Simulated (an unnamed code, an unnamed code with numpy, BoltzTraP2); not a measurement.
## LiC: electron mobility, acoustic against temperature, fitted and tested on a withheld row

System: LiC, 2 Li and 2 C in the cell, space group Immm. Cell as run: a = 4.068, b = 4.068, c = 4.068 Å, angles 126.7, 107.2, 96.2°, 4 atoms. From the study “What limits the mobility in LiC”.

Method: DFT PBEsol, scalar-relativistic, plane waves, PAW (unnamed code). Settings shared by all rows: cutoff 420 eV. The relaxation-time mobilities include in-scattering, computed again from the inputs after a first pass without it. The continuum model cannot tell whether a carrier traps itself on a few atoms, as holes do in many halides and oxides. Two models stand side by side: the polaron model dresses the carrier and counts polar modes alone, while the relaxation-time model keeps the bare mass and adds acoustic and impurity scattering, so their mobilities need not agree. Hellwarth's formula also reads low where kT is well under the phonon energy, by about 3kT/2ħω. These are closed-form models on parabolic, isotropic bands, good for trends.

Models at n = N_ionised = 1e16 cm^-3; no intervalley or optical deformation scattering.

The table, with one value held back:

| temperature (K) | electron mobility, acoustic (cm²/Vs) |
| --- | --- |
| 100 | 4490 |
| 150 | 2450 |
| 200 | 1590 |
| 300 | 865 |
| 400 | 562 |
| 500 | ? |
| 700 | 243 |

Fit the rows given and predict the electron mobility, acoustic at temperature = 500 K.

**Law.** Phonon-limited mobilities often follow a power of the temperature over a limited range, a straight line of ln μ against ln T. Only rows from 200 K up are used. In symbols, ln μ = c0 + c1 ln T, with electron mobility, acoustic in cm²/Vs.

**Fit.** Least squares on 4 rows: the means are 5.88617 for ln T and 6.4897 for ln μ; the sums about the means are Sxx = 0.832076 and Sxy = -1.2475. So c1 = Sxy/Sxx = -1.4993 and c0 = 6.4897 − c1 × 5.88617 = 15.315.

| temperature (K) | ln T | ln μ | computed | fit | computed − fit |
| --- | --- | --- | --- | --- | --- |
| 200 | 5.2983 | 7.3715 | 1590 | 1589.6 | 0.4 |
| 300 | 5.7038 | 6.7627 | 865 | 865.5 | -0.5 |
| 400 | 5.9915 | 6.3315 | 562 | 562.2 | -0.2 |
| 700 | 6.5511 | 5.4931 | 243 | 243.0 | 0.0 |

The exponent is c1 = -1.5, so μ goes as T^-1.5 over this range. This recovers the T^(−3/2) law that the deformation-potential formula has built in.

**Prediction.** At temperature = 500 K, ln T = 6.2146, the fit gives ln μ = 5.9975, so the law predicts 402.4 cm²/Vs. The computed value is 402 cm²/Vs, within one unit of its last digit of the prediction. The row lies between fitted rows, so this is an interpolation.

Wall times in the study that this comes from, which may hold more runs than are used here (PBEsol, LiC, 4 atoms), all on 2 threads of Arm Neoverse V2, shared host:

| program | run | k-mesh | cutoff | dense mesh | runs | wall time |
| --- | --- | --- | --- | --- | --- | --- |
| unnamed code | SCF | 6×6×6 | 420 eV | – | 1 | 0.77 s |
| unnamed code | relaxation of atoms | 8×8×8 | 420 eV | – | 1 | 6.6 s |
| unnamed code | SCF, dense-mesh levels and bands, from a saved state | 8×8×8 | 420 eV | 12×12×12 | 1 | 4.8 s |
| unnamed code | SCF and states at listed k-points, from a saved state | 8×8×8 | 420 eV | – | 3 | 2 to 4.2 s each |
| BoltzTraP2 | BoltzTraP2 interpolation and integration | – | – | 12×12×12 | 1 | 4.3 s |
| unnamed code | relaxation of atoms and states at listed k-points | 6×6×6 | 420 eV | – | 8 | 2 to 3.4 s each |
| unnamed code | relaxation of atoms | 6×6×6 | 420 eV | – | 1 | 3.7 s |
| unnamed code | DFPT phonons | 8×8×8 | 420 eV | – | 1 | 59 s |

[Hosts, paths, dates, database ids (printed as entryN), source tags and the programs' standing remarks are cut or masked in the printed files.]
